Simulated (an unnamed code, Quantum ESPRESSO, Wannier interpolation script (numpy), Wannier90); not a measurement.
# Do two codes agree on the Hall response of MnPt3?, part 2 of 2

The same cell of MnPt3 goes through two programs. Which numbers are robust?

unnamed code, and Quantum ESPRESSO with Wannier90; PBE, plane waves, spinors with spin–orbit coupling; Wannier interpolation.

So far, Hall vector (S/cm): step 4 (sums over the zone) -557.

### 7. The interface to Wannier90

Level of this step: PBE plane-wave DFT on spinors with spin-orbit coupling, PseudoDojo norm-conserving fully relativistic potentials; Wannier functions (Quantum ESPRESSO).

Overlaps between neighbouring points give spreads and the position operator; the spin matrices serve the spin current.

Input file pw2wan.in:

```
&inputpp
  outdir = './tmp', prefix = 'w', seedname = 'w'
  write_mmn = .true., write_amn = .true., write_spn = .true., spn_formatted = .true.
/
```

Command:

```bash
$ OMP_NUM_THREADS=1 mpirun -n 8 pw2wannier90.x -in pw2wan.in > pw2wannier90.out
```

Log:

```text
[excerpt: banner, timings and solver notes left out]
[banner, memory and clock lines left out]
     Reading nscf_save data
     ./tmp/w.save/
     IMPORTANT: XC functional enforced from input :
     Exchange-correlation= PBE
                           (   1   4   3   4   0   0   0)
     Any further DFT definition will be discarded
     Please, verify this is what you really want
     Reading collected, re-writing distributed wavefunctions
      Spin CASE ( non-collinear )
  Wannier mode is: standalone
  -----------------
  *** Reading nnkp
  -----------------
[...]
0.000000    0.000000    0.000000  1  1  1    1.000000
[... cut ...]
  *** Compute  A projections
  Number of local k points =       64
  AMN calculated
  ---------------
  *** Compute  M
  ---------------
  Number of local k points =       64
  MMN calculated
  ------------------
  *** Compute  Spin
  ------------------
  Number of local k points =       64
  SPIN calculated
  *** Orbital terms are not computed
  *** SHC terms are not computed
  ----------------
  *** Write bands
  ----------------
  *** Plot info is not printed
  *** Parity info is not printed
  ------------
  *** Stop pp
  ------------
     Internal routines:
     Internal routines:
```

### 8. Wannier90

Wannier90 first disentangles the subspace, then fixes the gauge.

Input file w.win:

```
num_wann = 72
num_bands = 146
exclude_bands = 1-32
dis_win_max = 64.56
dis_froz_max = 24.71
dis_num_iter = 200
dis_conv_tol = 1e-7
dis_mix_ratio = 0.8
num_iter = 200
conv_tol = 1e-6
conv_window = 4
num_print_cycles = 50
guiding_centres = true
spinors = true
spn_formatted = true
write_u_matrices = true
begin projections
f=0.000000,0.000000,0.000000:s;p;d
f=0.000000,0.500000,0.500000:s;p;d
f=0.500000,0.000000,0.500000:s;p;d
f=0.500000,0.500000,0.000000:s;p;d
end projections
begin unit_cell_cart
ang
 3.90000000 0.00000000 0.00000000
 0.00000000 3.90000000 0.00000000
 0.00000000 0.00000000 3.90000000
end unit_cell_cart
begin atoms_frac
Mn 0.00000000 0.00000000 0.00000000
Pt 0.00000000 0.50000000 0.50000000
Pt 0.50000000 0.00000000 0.50000000
Pt 0.50000000 0.50000000 0.00000000
end atoms_frac
mp_grid = 4 4 4
begin kpoints
 0.0000000000 0.0000000000 0.0000000000
 0.0000000000 0.0000000000 0.2500000000
 0.0000000000 0.0000000000 0.5000000000
 ... (the rest of the uniform mesh)
end kpoints
```

Command:

```bash
$ OMP_NUM_THREADS=1 mpirun -n 8 wannier90.x w > wannier90.out
```

Log:

```text
[excerpt: banners, tables of k-points and intermediate centres left out]
                                    SYSTEM
                                    ------
                              Lattice Vectors (Ang)
                    a_1     3.900000   0.000000   0.000000
                    a_2     0.000000   3.900000   0.000000
                    a_3     0.000000   0.000000   3.900000
                   Unit Cell Volume:      59.31900  (Ang^3)
                        Reciprocal-Space Vectors (Ang^-1)
                    b_1     1.611073   0.000000   0.000000
[...]
 All done: wannier90 exiting
```

Read from the output:

| Quantity | Value |
| --- | --- |
| gauge-invariant spread | 53.59 Å² |
| diagonal spread | 9.83e-4 Å² |
| off-diagonal spread | 12.90 Å² |
| total spread | 66.49 Å² |

Interpolated by postw90 (geninterp) along a path through the zone, the model misses the run's bands near the Fermi energy by 6.7 meV r.m.s. (36 meV at most).

### 9. Interpolation on dense meshes

The same sums are made on Wannier90's model.

A script takes Wannier90's subspace and gauge as they are, with no iterations of its own, and reads the exact spin matrices. Pairs of states closer than 0.02 eV are damped in the spin and orbital sums (the key broadening serves the optics alone). Meshes are rounded to multiples of the Wannier mesh, and the results are averaged over the point group, which imposes its zeros and equalities. The key l_leaves_out drops the listed p shells from the orbital operator. Vectors are given as (σ_yz, σ_zx, σ_xy). The axis is that of the majority spin, which the programs print as a positive magnetization (up less down electrons); the magnetic moment of electrons points against their spin, so papers that count along it give the other sign.

Input file berry.in:

```
seed = w
model = wannier90
reduce_mesh = true
fermi_energy = 21.71363
temperature = 300
threads = 8
electrons = 37
moments = 2.178 2.178 2.178  0.064 0.066 0.066  0.066 0.064 0.066  0.066 0.066 0.064
meshes = 20 20 20  44 44 44  64 64 64
outer_window = 11.66 64.56
frozen_window = 11.66 24.71
l_leaves_out = 2 5 8 11  # p shells of the metals
broadening = 0.1
plane = -0.5 -0.0 -0.5  1 0 0  0 0 1
plane_points = 61
node_window = 0.2
node_mesh = 10
```

Command:

```bash
$ python berry.py berry.in
```

Log:

```text
Wannier interpolation of Berry-phase quantities

 bands 146, functions 72, k-points 64 (4 4 4), neighbours 6
 states in the outer window: 134 to 145; frozen: 44 to 48
 subspace: Omega_I = 53.5888 A^2 [...]; least singular value of the projections 1.42e-01; [...]; share on the trial orbitals 0.9919
 total spread 66.4903 A^2
   n      centre (A)                     spread (A^2)
   1   -0.6002   -0.0482    0.0521     0.9276
   2   -0.6363    0.0202    0.0137     0.9580
   3   -0.0296   -0.0227   -0.6277     0.9513
   4   -0.0035    0.0022   -0.6437     0.9631
   5    0.6136   -0.0219    0.0144     0.9330
   6    0.6373    0.0099    0.0086     0.9573
[...]
sums are averaged over 12 operations of the point group (6 with time reversal)
 Fermi level of the model for 37 electrons at 300 K: 21.6795 eV (-34 meV from the typed one)
 model ready after 33 s

 anomalous Hall conductivity at the Fermi level (S/cm)
   mesh            T = 0: yz          zx          xy    |  T: yz          zx          xy       seconds   points summed
   20   20   20       -485.3      -485.3      -485.3  |      -546.3      -546.3      -546.3      32.2      8000
   44   44   44       -545.7      -545.7      -545.7  |      -541.1      -541.1      -541.1      38.2      9344
   64   64   64       -532.4      -532.4      -532.4  |      -558.0      -558.0      -558.0     104.7     26688
 mesh 20 20 20: spin Hall z:xy x:yz y:zx     279.6     279.6     279.6; orbital    1619.6    1619.6    1619.6; Nernst  -0.947  -0.947  -0.947
 mesh 44 44 44: spin Hall z:xy x:yz y:zx     256.4     256.4     256.4; orbital    1631.1    1631.1    1631.1; Nernst  -0.712  -0.712  -0.712
 mesh 64 64 64: spin Hall z:xy x:yz y:zx     261.2     261.2     261.2; orbital    1624.7    1624.7    1624.7; Nernst  -1.076  -1.076  -1.076
 largest part removed by the averaging on the shifted mesh 20 20 20 (noise of model and mesh): ahc 117, shc 61, ohc 25

 at the Fermi level, T = 300 K: states below 37.000, density of states 3.333 /eV a cell
 anomalous Nernst conductivity yz zx xy (A/(m K)):    -1.076    -1.076    -1.076
 plasma energies xx yy zz (eV):    5.148    5.148    5.148
 spin moment of the model (muB):    2.418    2.418    2.418
 orbital moment about the atoms (muB):   0.0253   0.0253   0.0253
 spin Hall conductivity ((hbar/e) S/cm); rows current, columns field
   x         0.0      144.8     -144.8
          -267.3       83.6      261.2
           267.3     -261.2      -83.6
   y       -83.6      267.3     -261.2
          -144.8        0.0      144.8
           261.2     -267.3       83.6
   z        83.6      261.2     -267.3
          -261.2      -83.6      267.3
           144.8     -144.8        0.0
 orbital (atom-centred) Hall conductivity ((hbar/e) S/cm); rows current, columns field
   x         0.0      -16.7       16.7
          -101.7       47.9     1624.7
           101.7    -1624.7      -47.9
   y       -47.9      101.7    -1624.7
            16.7        0.0      -16.7
          1624.7     -101.7       47.9
   z        47.9     1624.7     -101.7
         -1624.7      -47.9      101.7
           -16.7       16.7        0.0
[...]
curvature map on 61 x 61 points: largest |Omega| x y z (A^2)      729.0      729.3      714.9

 touching points of neighbouring bands within 0.2 eV: 35 found (63 s; the search isn't exhaustive)
    k (fractional)              lower band  E-EF (eV)  Chern number
   0.0142   0.0137   0.0138       30       0.177 line or unresolved
   0.0698   0.1263  -0.4119       38       0.180 line or unresolved
   0.0839  -0.4345   0.1166       38       0.186 line or unresolved
  -0.4349   0.1212   0.0840       38       0.169 line or unresolved
   0.0237   0.0241  -0.1981       35      -0.019       +1
  -0.1406  -0.0989  -0.1323       34      -0.140 line or unresolved
  -0.4806  -0.4802  -0.4789       38       0.052       -1
  -0.4689  -0.4666   0.4350       37       0.080       +1
  -0.4702   0.4357  -0.4637       37       0.081       +1
   0.4349  -0.4695  -0.4663       37       0.080       +1
  -0.0883   0.0567  -0.0875       32      -0.188       +1
   0.0575  -0.0877  -0.0875       32      -0.190       +1
  -0.0881  -0.0880   0.0561       32      -0.189       +1
   0.4832  -0.3551   0.3565       37       0.039 line or unresolved
   0.1209   0.1298   0.1219       34      -0.135 line or unresolved
   0.4849   0.3606  -0.3598       37       0.043       -1
  -0.3604   0.3592   0.4844       37       0.043 line or unresolved
  -0.3593   0.4847   0.3599       37       0.042       -1
   0.3619   0.4853  -0.3615       37       0.044       -1
  -0.4845  -0.3602   0.3598       37       0.043       +1
   0.3569  -0.3577   0.4837       37       0.041 line or unresolved
  -0.3556   0.3563  -0.4833       37       0.040 line or unresolved
  -0.3586  -0.4841   0.3583       37       0.041 line or unresolved
   0.3588  -0.3578  -0.4838       37       0.042 line or unresolved
  -0.4836   0.3568  -0.3583       37       0.041 line or unresolved
   0.3632  -0.4857  -0.3637       37       0.045       +1
   0.4447  -0.1240  -0.0882       38       0.148 line or unresolved
  -0.1276  -0.0641   0.4056       38       0.184 line or unresolved
  -0.3811  -0.3826  -0.4971       37       0.102       +1
  -0.4975  -0.3834  -0.3831       37       0.102       +1
   0.0001   0.0002   0.2235       36      -0.087       +1
   0.0001   0.2233   0.0000       36      -0.086       +1
   0.2234   0.0002   0.0001       36      -0.087       +1
   0.4959   0.4384   0.4165       37       0.091 line or unresolved
   0.4052   0.4945   0.4819       37       0.080       +1

 done after 312 s
```

It took 5.2 min on 8 threads; peak memory 0.99 GiB.

Counting electrons on the dense mesh moves the Fermi energy by -34 meV from the typed one; the mesh and smearing of the self-consistent run and the miss of the model all enter. All sums of the script use the moved value.

The model follows the run's bands within 1.5 eV of the Fermi energy to 6.7 meV r.m.s. and 36 meV at worst, inside the 50 and 400 meV that were set as limits.

On the meshes from coarse to fine the Hall conductivity along the spin axis at 300 K reads -946, -937 and -967 S/cm. The last step changes it by about 3 %.

### 10. Side by side

Potentials: norm-conserving in the unnamed code, norm-conserving in Quantum ESPRESSO (the same PseudoDojo files). Cutoffs 1040 and 1115.7 eV, self-consistent meshes 6×6×6 and 6×6×6, smearing 0.05 and 0.05 eV.

| quantity | unnamed code | Quantum ESPRESSO |
| --- | --- | --- |
| Hall conductivity along the spin axis (S/cm) | -964 | -967 |
| miss along the path near the Fermi energy, r.m.s. (eV) | 0.005395 | 0.0067 |

The runs together, line yz. Table of anomalous Hall conductivity, yz by shift of the Fermi energy, zero at the neutral filling:

| shift of the Fermi energy (eV) | unnamed code (S/cm) | Quantum ESPRESSO (S/cm) |
| --- | --- | --- |
| -1.50 | 472 | 474 |
| -1.40 | 483 | 501 |
| -1.35 | 506 | 512 |
| -1.25 | 70.6 | 88.2 |
| -1.20 | -100 | -62.1 |
| -1.10 | -254 | -229 |
| -1.00 | -234 | -186 |
| -0.95 | -250 | -211 |
| -0.85 | -429 | -401 |
| -0.75 | -777 | -768 |
| -0.70 | -746 | -741 |
| -0.60 | -464 | -486 |
| -0.55 | -513 | -529 |
| -0.45 | -769 | -794 |
| -0.35 | -1076 | -1243 |
| -0.30 | -1135 | -1200 |
| -0.20 | -1034 | -1029 |
| -0.10 | -787 | -776 |
| -0.05 | -649 | -646 |
| 0.00 | -557 | -558 |
| 0.05 | -491 | -493 |
| 0.10 | -409 | -417 |
| 0.20 | -415 | -425 |
| 0.30 | -452 | -466 |
| 0.35 | -422 | -427 |
| 0.45 | -305 | -311 |
| 0.55 | -197 | -206 |
| 0.60 | -168 | -176 |
| 0.70 | -187 | -192 |
| 0.75 | -206 | -207 |
| 0.85 | -231 | -228 |
| 0.95 | -211 | -205 |
| 1.00 | -189 | -183 |
| 1.10 | -159 | -164 |
| 1.20 | -154 | -166 |
| 1.25 | -122 | -144 |
| 1.35 | -18.9 | -54.5 |
| 1.40 | -55.4 | -93.8 |
| 1.50 | 33.1 | 15.9 |

### 11. Size in conductance quanta

The volume an atom is 14.83 Å³, and its cube root, d = 2.46 Å, serves as a length scale. One conductance quantum over that length gives (e²/h)/d = 3.874×10⁻⁵ S / 2.46×10⁻⁸ cm = 1575 S/cm. The computed -967 S/cm is -0.61 of that. For a sample with a resistivity of 50 μΩ cm (σ = 2×10⁴ S/cm, a value assumed for the example) the Hall angle would be -967/20000 = -4.8 %.

### 12. What came out

| Property | Result |
| --- | --- |
| Hall conductivity along the spin axis, the unnamed code | -964 S/cm |
| Hall conductivity along the spin axis, Quantum ESPRESSO | -967 S/cm |

In words: The Hall conductivities, -964 and -967, differ by 0.31 % of the larger, which lies inside the last mesh step of the sums (40), so no difference between the programs is shown. A shift of the Fermi energy by ±0.1 eV moves the largest component of the unnamed-code model between -787 and -409 S/cm, so doping, disorder or another functional can change it much. Leaving out the off-diagonal position elements (the tight-binding limit) moves the Hall vector by 0.050 %. The Nernst value follows the slope of the Hall curve: the Mott formula on that slope gives -2.0 A/(m K) against -1.9 from the full integral. Over the scan the two curves (yz) lie furthest apart at a shift of -0.35 eV (-1076 against -1243), which is 13 % of the larger curve's peak. Both models are summed by one script on like meshes, so this tests the states and the Wannier functions, not the sum. The spin operators differ too: projected for the unnamed code, exact for Quantum ESPRESSO. postw90, at 0 K, on coarse meshes and at the typed Fermi energy (+34 meV from the one used above), gives a Hall vector of (-700, -689, -724) S/cm on 16×16×16; sums at 0 K on such meshes scatter, so these are rough checks. The self-consistent runs give net moments of 4.13 and 4.12 μB a cell. No headline spin Hall value is taken, since the listed components don't have their spin along these moments. Only the intrinsic part is computed; wherever there are carriers, scattering adds side-jump and skew parts of either sign. The typed magnetic state was kept; it was not shown to be the lowest, and a real sample may order otherwise.

[Logs and program files are shortened in this print: banners, set-up blocks, solver, clock and traceback lines can be left out without a mark of their own.]

[Logs are printed without paths, hosts, clocks, repeated set-up lines and the standing remarks that a program may print on its own settings, such as how far it seeks lower states.]

[Hosts, paths, dates, database ids (printed as entryN), source tags and the programs' standing remarks are cut or masked in the printed files.]

[Where a cell is said to come from a database of computed structures, the database is the Materials Project.]

[Lattice constants of own cells that a recipe calls measured were typed without a cited source.]

[This study's Quantum ESPRESSO runs used version 7.5.]
